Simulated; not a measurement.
# Mn2As: which magnetic order is lowest

Does Mn2As prefer parallel or opposed moments?

Main program and level: unnamed code; PBEsol; plane-wave spin-polarised DFT, collinear, default PAW files, self-consistent single point.

This is a report of a sequence of runs, with most program output left out.

In doubt: warnings of the run leave room for a lower electronic state (steps 2, 3, 6), so energies may not be the lowest and differences between runs may mislead; couplings from runs with rigid moments are approximate, which bears on exchange couplings and what follows from them.

**1. The structure**

The structure is tetragonal, space group P4/nmm (No. 129). The conventional cell has a = 3.769 Å, b = 3.769 Å, c = 6.278 Å, α = 90.00°, β = 90.00°, γ = 90.00°. Nearest to Mn lie 4 As at 2.51 Å and 8 Mn at 2.67 to 2.80 Å. Nearest to Mn lie 5 As at 2.54 to 2.70 Å and 4 Mn at 2.80 Å. Nearest to As lie 9 Mn at 2.51 to 2.70 Å. Farther neighbours are not listed.

**2. Start 1: ferro ++++**

The density is converged from the given moments; the state reached depends on that start.

All moments start parallel, the simplest order.

File input.yaml:

```yaml
crystal:
  lattice:
    - [3.769, 0.0, 0.0]
    - [0.0, 3.769, 0.0]
    - [0.0, 0.0, 6.278]
  atoms:
    - { symbol: Mn, position: [0.0, 0.0, 0.0], spin: 3.5 }
    - { symbol: Mn, position: [0.5, 0.5, 0.0], spin: 3.5 }
    - { symbol: Mn, position: [0.5, 0.0, 0.67], spin: 3.5 }
    - { symbol: Mn, position: [0.0, 0.5, 0.33], spin: 3.5 }
    - { symbol: As, position: [0.5, 0.0, 0.265] }
    - { symbol: As, position: [0.0, 0.5, 0.735] }
magnetization:
  spin_polarized: true
kpoints:
  mp_grid: { grid: [12, 12, 8] }
hamiltonian:
  xc: pbesol
scf:
  occupations: { method: fermi_dirac, width: 0.1 }
checkpoint:
  write: ground.run
  compress: false
  write_wavefunctions: false
  write_every: 100000
```

Started as:

```
> dft run input.yaml --threads 4 --pin off --max-ram 8192MiB --backend cpu --events-out ev --progress --plain --runs-dir out
```

It took 41 s on 4 threads of Arm Neoverse V2, shared host; peak memory 1.2 GiB; 2.5 min of CPU time.

Site moment by atom:

| atom | site moment (μB) |
| --- | --- |
| Mn1 | 1.99 |
| Mn2 | 1.99 |
| Mn3 | 3.24 |
| Mn4 | 3.24 |
| As5 | -0.10 |
| As6 | -0.10 |

The run ends ferromagnetic, with moments up to 3.24 μB.

**3. Order 2, typed as antiferro +−+−**

Opposed moments come next; the k mesh has the same density, so that energies compare.

input.yaml, the sections that differ from step 2:

```yaml
crystal:
  lattice:
    - [3.769, 0.0, 0.0]
    - [0.0, 3.769, 0.0]
    - [0.0, 0.0, 6.278]
  atoms:
    - { symbol: Mn, position: [0.0, 0.0, 0.0], spin: 3.5 }
    - { symbol: Mn, position: [0.5, 0.5, 0.0], spin: -3.5 }
    - { symbol: Mn, position: [0.5, 0.0, 0.67], spin: 3.5 }
    - { symbol: Mn, position: [0.0, 0.5, 0.33], spin: -3.5 }
    - { symbol: As, position: [0.5, 0.0, 0.265] }
    - { symbol: As, position: [0.0, 0.5, 0.735] }
# magnetization, kpoints, hamiltonian, scf, checkpoint: as in step 2
```

Run time: 2.2 min. Hardware: 4 threads; peak memory 1.9 GiB.

Site moment by atom:

| atom | site moment (μB) |
| --- | --- |
| Mn1 | 2.14 |
| Mn2 | -2.14 |
| Mn3 | 3.32 |
| Mn4 | -3.32 |
| As5 | -0.01 |
| As6 | 0.01 |

The run ends antiferromagnetic, with moments up to 3.32 μB, 13.2 meV an atom below the first run in free energy.

**4. Order 3, typed as antiferro ++−−**

A self-consistent run from these starting moments shows which magnetic state they lead to.

input.yaml, the sections that differ from step 3:

```yaml
crystal:
  lattice:
    - [3.769, 0.0, 0.0]
    - [0.0, 3.769, 0.0]
    - [0.0, 0.0, 6.278]
  atoms:
    - { symbol: Mn, position: [0.0, 0.0, 0.0], spin: 3.5 }
    - { symbol: Mn, position: [0.5, 0.5, 0.0], spin: 3.5 }
    - { symbol: Mn, position: [0.5, 0.0, 0.67], spin: -3.5 }
    - { symbol: Mn, position: [0.0, 0.5, 0.33], spin: -3.5 }
    - { symbol: As, position: [0.5, 0.0, 0.265] }
    - { symbol: As, position: [0.0, 0.5, 0.735] }
# magnetization, kpoints, hamiltonian, scf, checkpoint: as in step 3
```

It took 48 s on 4 threads; peak memory 1.2 GiB; 2.8 min of CPU time.

Site moment by atom:

| atom | site moment (μB) |
| --- | --- |
| Mn1 | 2.13 |
| Mn2 | 2.13 |
| Mn3 | -3.41 |
| Mn4 | -3.41 |
| As5 | -0.02 |
| As6 | -0.02 |

The run ends ferrimagnetic, with moments up to 3.41 μB, 61.5 meV an atom below the first run in free energy.

**5. Run 4 (antiferro q=(0,1/2,1/2) +−+−−++−)**

Wavevectors q are in fractions of the reciprocal vectors of the first cell as typed.

The cell is doubled to 12 atoms to hold this order.

input.yaml, the sections that differ from step 4:

```yaml
crystal:
  lattice:
    - [3.769, 0.0, 0.0]
    - [0.0, 7.538, 0.0]
    - [0.0, 3.769, 6.278]
  atoms:
    - { symbol: Mn, position: [0.0, 0.0, 0.0], spin: 3.5 }
    - { symbol: Mn, position: [0.0, 0.5, 0.0], spin: -3.5 }
    - { symbol: Mn, position: [0.5, 0.25, 0.0], spin: 3.5 }
    - { symbol: Mn, position: [0.5, 0.75, 0.0], spin: -3.5 }
    - { symbol: Mn, position: [0.5, 0.665, 0.67], spin: -3.5 }
    - { symbol: Mn, position: [0.5, 0.165, 0.67], spin: 3.5 }
    - { symbol: Mn, position: [0.0, 0.085, 0.33], spin: 3.5 }
    - { symbol: Mn, position: [0.0, 0.585, 0.33], spin: -3.5 }
    - { symbol: As, position: [0.5, 0.8675, 0.265] }
    - { symbol: As, position: [0.5, 0.3675, 0.265] }
    - { symbol: As, position: [0.0, 0.8825, 0.735] }
    - { symbol: As, position: [0.0, 0.3825, 0.735] }
kpoints:
  mp_grid: { grid: [12, 7, 7] }
# magnetization, hamiltonian, scf, checkpoint: as in step 4
```

Wall time 5 min (4 threads); peak memory 5.1 GiB.

The run was cut off at its time limit.

**6. Order 5, typed as antiferro q=(0,0,1/2) +−−++−+−**

The cell is doubled to 12 atoms to hold this order.

input.yaml, the sections that differ from step 5:

```yaml
crystal:
  lattice:
    - [3.769, 0.0, 0.0]
    - [0.0, 3.769, 0.0]
    - [0.0, 0.0, 12.556]
  atoms:
    - { symbol: Mn, position: [0.0, 0.0, 0.0], spin: 3.5 }
    - { symbol: Mn, position: [0.0, 0.0, 0.5], spin: -3.5 }
    - { symbol: Mn, position: [0.5, 0.5, 0.0], spin: -3.5 }
    - { symbol: Mn, position: [0.5, 0.5, 0.5], spin: 3.5 }
    - { symbol: Mn, position: [0.5, 0.0, 0.335], spin: 3.5 }
    - { symbol: Mn, position: [0.5, 0.0, 0.835], spin: -3.5 }
    - { symbol: Mn, position: [0.0, 0.5, 0.165], spin: 3.5 }
    - { symbol: Mn, position: [0.0, 0.5, 0.665], spin: -3.5 }
    - { symbol: As, position: [0.5, 0.0, 0.1325] }
    - { symbol: As, position: [0.5, 0.0, 0.6325] }
    - { symbol: As, position: [0.0, 0.5, 0.3675] }
    - { symbol: As, position: [0.0, 0.5, 0.8675] }
kpoints:
  mp_grid: { grid: [12, 12, 4] }
# magnetization, hamiltonian, scf, checkpoint: as in step 5
```

Wall time 3.6 min (4 threads); peak memory 4.3 GiB; 14 min of CPU time.

The run ends antiferromagnetic, with moments up to 3.34 μB, 1.74 meV an atom above the first run in free energy.

**7. Energies of the orders**

Lowest of the starts tried; no proof of the ground state. Ranking, by row:

| typed order | final state | order kept | energy over the lowest (meV an atom) | energy (meV a magnetic atom) | largest moment (μB) | net moment (μB a cell) | atoms |
| --- | --- | --- | --- | --- | --- | --- | --- |
| antiferro ++-- | ferrimagnetic | yes | 0 | 0 | 3.408 | -2.746 | 6 |
| antiferro +-+- | antiferromagnetic | yes | 48.23 | 72.35 | 3.321 | 0 | 6 |
| ferro ++++ | ferromagnetic | yes | 61.48 | 92.22 | 3.24 | 10.6 | 6 |
| antiferro q=(0,0,1/2) +--++-+- | antiferromagnetic | yes | 63.22 | 94.83 | 3.344 | 0 | 12 |

**8. Against a Heisenberg model**

Couplings from a run on the lowest state (rigid moments), the nearest shells, then any above a tenth of the largest J:

| pair | distance (Å) | mean J (meV) | range within the shell (meV) |
| --- | --- | --- | --- |
| Mn–Mn | 2.67 | -1.81 | 0 |
| Mn–Mn | 2.80 | -17.7 | 0 |
| Mn–Mn | 3.41 | -3.31 | 0 |
| Mn–Mn | 3.77 | 2.68 | 4.0 |
| Mn–Mn | 4.61 | -4.24 | 0 |
| Mn–Mn | 4.70 | 0.0860 | 0 |
| Mn–Mn | 4.93 | -3.78 | 0 |
| Mn–Mn | 5.33 | 1.45 | 2.2 |

With E = −Σ J e·e over ordered pairs, summed pair by pair out to 8.00 Å, the orders cost (meV a magnetic atom):

| typed order | self-consistent | from the couplings |
| --- | --- | --- |
| antiferro ++-- | 0.0 | 0.0 |
| antiferro +-+- | 72.3 | 53.7 |
| ferro ++++ | 92.2 | 175.8 |
| antiferro q=(0,0,1/2) +--++-+- | 94.8 | 80.7 |

**9. Summary of results**

```
lowest state found                : ferrimagnetic (typed antiferro ++−−)
largest site moment in that state : 3.41 μB
net moment a cell in that state   : -2.75 μB
next state                        : antiferromagnetic, 72.3 meV a magnetic atom higher
```

In words: Of the runs that finished, the ferrimagnetic state from the start «antiferro ++−−» lies lowest, with moments up to 3.41 μB, 72 meV a magnetic atom below the next, an antiferromagnetic state. The couplings rank the orders otherwise than the self-consistent runs; why was not tested. Not in the ranking, since the run did not finish: «antiferro q=(0,1/2,1/2) +−+−−++−».

**Limits.** Only free energies at a smearing of 0.1 eV are compared; with states at the Fermi level the differences shift at zero width. Only 4 distinct end states were reached, which is no proof of the ground state: further patterns and wavevectors are not in the ranking. The cell is a database entry; whether it is the phase that this substance takes at low temperature was not checked, so the results belong to this structure alone.

[Logs and program files are shortened in this print: banners, set-up blocks, solver, clock and traceback lines can be left out without a mark of their own.]

[Logs are printed without paths, hosts, clocks, repeated set-up lines and the standing remarks that a program may print on its own settings, such as how far it seeks lower states.]

[Hosts, paths, dates, database ids (printed as entryN), source tags and the programs' standing remarks are cut or masked in the printed files.]

[Where a cell is said to come from a database of computed structures, the database is the Materials Project.]
